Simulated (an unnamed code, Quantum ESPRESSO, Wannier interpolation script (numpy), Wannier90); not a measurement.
# Do two codes agree on the Hall response of FeB?, part 3 of 3

The same cell of FeB goes through two programs. Which numbers are robust?

unnamed code, and Quantum ESPRESSO with Wannier90; PBE, plane waves, spinors with spin–orbit coupling; Wannier interpolation.

So far. Step 4 (Berry-phase sums): On the meshes from coarse to fine the spin Hall component z:xy at 300 K reads -80, -62 and -66 (hbar/e) S/cm. The last step changes it by about 6 %. Step 5 (The state with spin–orbit coupling, Quantum ESPRESSO): The run ends ferromagnetic, in the typed pattern.

**9. Sums over the zone**

Level of this step: Wannier interpolation of PBE plane-wave DFT on spinors with spin-orbit coupling, PseudoDojo norm-conserving fully relativistic potentials; rigid bands, intrinsic parts; majority spin along the axis (Wannier interpolation script (numpy)).

The same sums are made on Wannier90's model.

A script takes Wannier90's subspace and gauge as they are, with no iterations of its own, and reads the exact spin matrices. Pairs of states closer than 0.02 eV are damped in the spin and orbital sums (the key broadening serves the optics alone). Meshes are rounded to multiples of the Wannier mesh, and the results are averaged over the point group, which imposes its zeros and equalities. Vectors are given as (σ_yz, σ_zx, σ_xy). The axis is that of the majority spin, which the programs print as a positive magnetization (up less down electrons); the magnetic moment of electrons points against their spin, so papers that count along it give the other sign.

File berry.in:

```
seed = w
model = wannier90
reduce_mesh = true
fermi_energy = 18.45603
temperature = 300
threads = 4
electrons = 22
moments = 0.000 0.000 1.648  0.000 -0.000 1.648  0.000 0.000 -0.042  0.000 -0.000 -0.042
meshes = 15 15 15  30 30 30  45 45 45
outer_window = 4.3 70.07
frozen_window = 4.3 21.46
broadening = 0.05
plane = -0.5 -0.5 -0.0  1 0 0  0 1 0
plane_points = 61
node_window = 0.2
node_mesh = 10
```

Started as:

```sh
$ python berry.py berry.in
```

Output:

```text
Wannier interpolation of Berry-phase quantities

 bands 106, functions 52, k-points 125 (5 5 5), neighbours 8
 states in the outer window: 92 to 105; frozen: 27 to 29
 subspace: Omega_I = 25.7497 A^2 [...]; least singular value of the projections 2.66e-01; [...]; share on the trial orbitals 0.9866
 total spread 47.2030 A^2
   n      centre (A)                     spread (A^2)
   1    1.4525   -2.6975    2.1906     1.5959
   2    1.4525   -2.6989    2.1906     1.6076
   3    1.4525   -2.7227    2.1906     1.5236
   4    1.4525   -2.7215    2.1906     1.5481
   5    1.4525   -2.7111    2.1906     1.5181
   6    1.4525   -2.7174    2.1906     1.5436
[...]
sums are averaged over 8 operations of the point group (4 with time reversal)
 Fermi level of the model for 22 electrons at 300 K: 18.4725 eV (+16 meV from the typed one)
 model ready after 15 s

 anomalous Hall conductivity at the Fermi level (S/cm)
   mesh            T = 0: yz          zx          xy    |  T: yz          zx          xy       seconds   points summed
   15   15   15          0.0         0.0      -406.0  |         0.0         0.0      -400.6       6.9      3375
   30   30   30          0.0         0.0      -468.1  |         0.0         0.0      -372.3      12.4      6500
   45   45   45          0.0         0.0      -303.6  |         0.0         0.0      -325.1      28.9     15625
 mesh 15 15 15: spin Hall z:xy x:yz y:zx     -87.6     451.6      26.2; orbital    3131.6    2449.7    2623.5; Nernst   0.000   0.000  -0.253
 mesh 30 30 30: spin Hall z:xy x:yz y:zx     -59.8     487.0      97.7; orbital    3154.0    2214.2    3094.8; Nernst   0.000   0.000   0.679
 mesh 45 45 45: spin Hall z:xy x:yz y:zx     -52.9     443.1     113.1; orbital    3163.9    2149.4    2983.4; Nernst   0.000   0.000   0.262
 largest part removed by the averaging on the shifted mesh 15 15 15 (noise of model and mesh): ahc 11, shc 147, ohc 50

 at the Fermi level, T = 300 K: states below 22.000, density of states 2.413 /eV a cell
 anomalous Nernst conductivity yz zx xy (A/(m K)):     0.000     0.000     0.262
 plasma energies xx yy zz (eV):    4.930    4.728    5.770
 spin moment of the model (muB):    0.000    0.000    3.259
 orbital moment about the atoms (muB):   0.0000   0.0000   0.0674
 spin Hall conductivity ((hbar/e) S/cm); rows current, columns field
   x         0.0        0.0        0.0
             0.0        0.0      443.1
             0.0      333.8        0.0
   y         0.0        0.0     -431.0
             0.0        0.0        0.0
           113.1        0.0        0.0
   z         0.0      -52.9        0.0
            21.5        0.0        0.0
             0.0        0.0        0.0
 orbital (atom-centred) Hall conductivity ((hbar/e) S/cm); rows current, columns field
   x         0.0        0.0        0.0
             0.0        0.0     2149.4
             0.0    -2004.7        0.0
   y         0.0        0.0    -2275.0
             0.0        0.0        0.0
          2983.4        0.0        0.0
   z         0.0     3163.9        0.0
         -1533.2        0.0        0.0
             0.0        0.0        0.0
[...]
curvature map on 61 x 61 points: largest |Omega| x y z (A^2)        0.0        0.0        4.1

 touching points of neighbouring bands within 0.2 eV: 33 found (31 s; the search isn't exhaustive)
    k (fractional)              lower band  E-EF (eV)  Chern number
   0.0000  -0.5000   0.3086       21       0.108 line or unresolved
   0.5000   0.0000   0.3086       21       0.108 line or unresolved
  -0.4092  -0.3748   0.1722       23       0.051 line or unresolved
   0.5000   0.0000  -0.3086       21       0.108 line or unresolved
   0.0000   0.5000  -0.3086       21       0.108 line or unresolved
   0.2242  -0.2370   0.0000       23      -0.003 line or unresolved
  -0.2370   0.2242   0.0000       23      -0.003 line or unresolved
   0.2941  -0.4740   0.1545       23       0.123 line or unresolved
  -0.4740   0.2941   0.1545       23       0.123 line or unresolved
   0.4486  -0.3102   0.0000       23       0.179 line or unresolved
  -0.3102   0.4486   0.0000       23       0.179 line or unresolved
  -0.1928   0.1928  -0.5000       21      -0.056 line or unresolved
   0.1928  -0.1928  -0.5000       21      -0.056 line or unresolved
  -0.1036  -0.1036  -0.1583       22      -0.143 line or unresolved
  -0.2321   0.2288   0.0000       23      -0.009 line or unresolved
   0.2288  -0.2321   0.0000       23      -0.009 line or unresolved
  -0.3604   0.2992   0.0000       23       0.128 line or unresolved
   0.2992  -0.3604   0.0000       23       0.128 line or unresolved
  -0.2269   0.2340   0.0000       23      -0.007 line or unresolved
   0.2340  -0.2269   0.0000       23      -0.007 line or unresolved
  -0.3783   0.2620  -0.1766       23      -0.029       -1
   0.2620  -0.3783  -0.1766       23      -0.029       -1
  -0.2570   0.2062   0.0000       23       0.078 line or unresolved
   0.2062  -0.2570   0.0000       23       0.078 line or unresolved
   0.3783  -0.2620  -0.1766       23      -0.029       -1
  -0.2620   0.3783  -0.1766       23      -0.029       -1
  -0.5000  -0.5000  -0.3734       24      -0.150 line or unresolved
  -0.3835  -0.3835  -0.2038       22       0.072 line or unresolved
  -0.2089   0.2089  -0.5000       23      -0.066 line or unresolved
   0.2089  -0.2089  -0.5000       23      -0.066 line or unresolved
   0.1256   0.1256  -0.1848       23       0.195 line or unresolved
   0.2950  -0.4753  -0.1543       23       0.122 line or unresolved
  -0.1512  -0.1512   0.0896       23       0.100 line or unresolved

 done after 112 s
```

Run time: 1.9 min. Hardware: 4 threads of Arm Neoverse V1, shared host; peak memory 1 GiB.

The model follows the run's bands within 1.5 eV of the Fermi energy to 7.9 meV r.m.s. and 63 meV at worst, inside the 50 and 400 meV that were set as limits.

On the meshes from coarse to fine the Hall conductivity along the spin axis at 300 K reads -401, -372 and -325 S/cm. The last step changes it by about 15 %, so the sum is not converged.

On the meshes from coarse to fine the spin Hall component z:xy at 300 K reads -88, -60 and -53 (hbar/e) S/cm. The last step changes it by about 13 %, so the sum is not converged.

**10. The two chains compared**

Potentials: norm-conserving in the unnamed code, norm-conserving in Quantum ESPRESSO (the same PseudoDojo files). Cutoffs 980 and 1047.6 eV, self-consistent meshes 8×8×7 and 8×8×7, smearing 0.05 and 0.05 eV.

```
                                              quantity   unnamed  Quantum ESPRESSO
          Hall conductivity along the spin axis (S/cm)      -336              -325
                spin Hall conductivity ((hbar/e) S/cm)       -66               -53
miss along the path near the Fermi energy, r.m.s. (eV)  0.004908            0.0079
```

The runs together. Table of anomalous Hall conductivity by shift of the Fermi energy, zero at the neutral filling:

```
shift of the Fermi energy (eV)  unnamed (S/cm)  Quantum ESPRESSO (S/cm)
                         -1.50           -815                     -908
                         -1.40          -1256                    -1254
                         -1.30          -1643                    -1734
                         -1.20          -1682                    -1700
                         -1.10          -1121                    -1091
                         -1.00           -566                     -562
                         -0.90           -372                     -380
                         -0.80           -378                     -334
                         -0.65           -486                     -487
                         -0.55           -496                     -493
                         -0.45           -441                     -430
                         -0.35           -256                     -238
                         -0.25           -256                     -254
                         -0.15           -191                     -288
                         -0.05           -299                     -320
                          0.00           -336                     -325
                          0.05           -381                     -359
                          0.15           -542                     -513
                          0.25           -567                     -545
                          0.35           -223                     -215
                          0.45           -250                     -289
                          0.55           -238                     -269
                          0.65           -352                     -339
                          0.80           -179                     -150
                          0.90          -64.4                    -48.8
                          1.00          -98.7                    -90.4
                          1.10           -146                     -154
                          1.20           -203                     -191
                          1.30           -364                     -341
                          1.40           -363                     -353
                          1.50           -122                     -158
```

**11. Summary of results**

```json
{
  "Hall conductivity along the spin axis, the unnamed code": "-336 S/cm",
  "Hall conductivity along the spin axis, Quantum ESPRESSO": "-325 S/cm",
  "spin Hall conductivity, the unnamed code": "-66 (hbar/e) S/cm",
  "spin Hall conductivity, Quantum ESPRESSO": "-53 (hbar/e) S/cm"
}
```

What this shows: The Hall conductivities, -336 and -325, differ by 3.3 % of the larger, which lies inside the last mesh step of the sums (47), so no difference between the programs is shown. The spin Hall conductivities, -66 and -53, differ by 20 % of the larger, more than the last mesh step of either sum. The cause can lie in the models or in the self-consistent states themselves; these runs don't tell which. In doubt for the unnamed code: the spin Hall value (on the coarsest mesh the averaging over the point group removed a part that isn't small against it). A shift of the Fermi energy by ±0.1 eV moves the largest component of the unnamed-code model between -464 and -235 S/cm, so doping, disorder or another functional can change it much. Leaving out the off-diagonal position elements (the tight-binding limit) moves the Hall vector by 0.34 %. In doubt for Quantum ESPRESSO: the Hall value (not converged in the mesh) and the spin Hall value (not converged in the mesh; on the coarsest mesh the averaging over the point group removed a part that isn't small against it). Over the scan the two curves (xy) lie furthest apart at a shift of -1.25 eV (-1733 against -1840), which is 5.9 % of the larger curve's peak. Both models are summed by one script on like meshes, so this tests the states and the Wannier functions, not the sum. The spin operators differ too: projected for the unnamed code, exact for Quantum ESPRESSO. postw90, at 0 K, on coarse meshes and at the typed Fermi energy, gives a Hall vector of (0, 0, -479) S/cm on 12×12×11 and a spin Hall component z:xy of -45.8 on 15×15×15; sums at 0 K on such meshes scatter widely, and this one lies far from the dense value. The self-consistent runs give net moments of 3.24 and 3.24 μB a cell. In the results only the spin Hall component with the spin along the moments is given; where spin–orbit splittings are small, it also hangs on the damping of close pairs (0.02 eV here). Only the intrinsic part is computed; wherever there are carriers, scattering adds side-jump and skew parts of either sign. The typed magnetic state was kept; it was not shown to be the lowest, and a real sample may order otherwise. The cell comes from a database of computed structures and need not be a phase that has been made.

[Logs and program files are shortened in this print: banners, set-up blocks, solver, clock and traceback lines can be left out without a mark of their own.]

[Logs are printed without paths, hosts, clocks, repeated set-up lines and the standing remarks that a program may print on its own settings, such as how far it seeks lower states.]

[Hosts, paths, dates, database ids (printed as entryN), source tags and the programs' standing remarks are cut or masked in the printed files.]

[Where a cell is said to come from a database of computed structures, the database is the Materials Project.]

[Lattice constants of own cells that a recipe calls measured were typed without a cited source.]

[This study's Quantum ESPRESSO runs used version 7.5.]
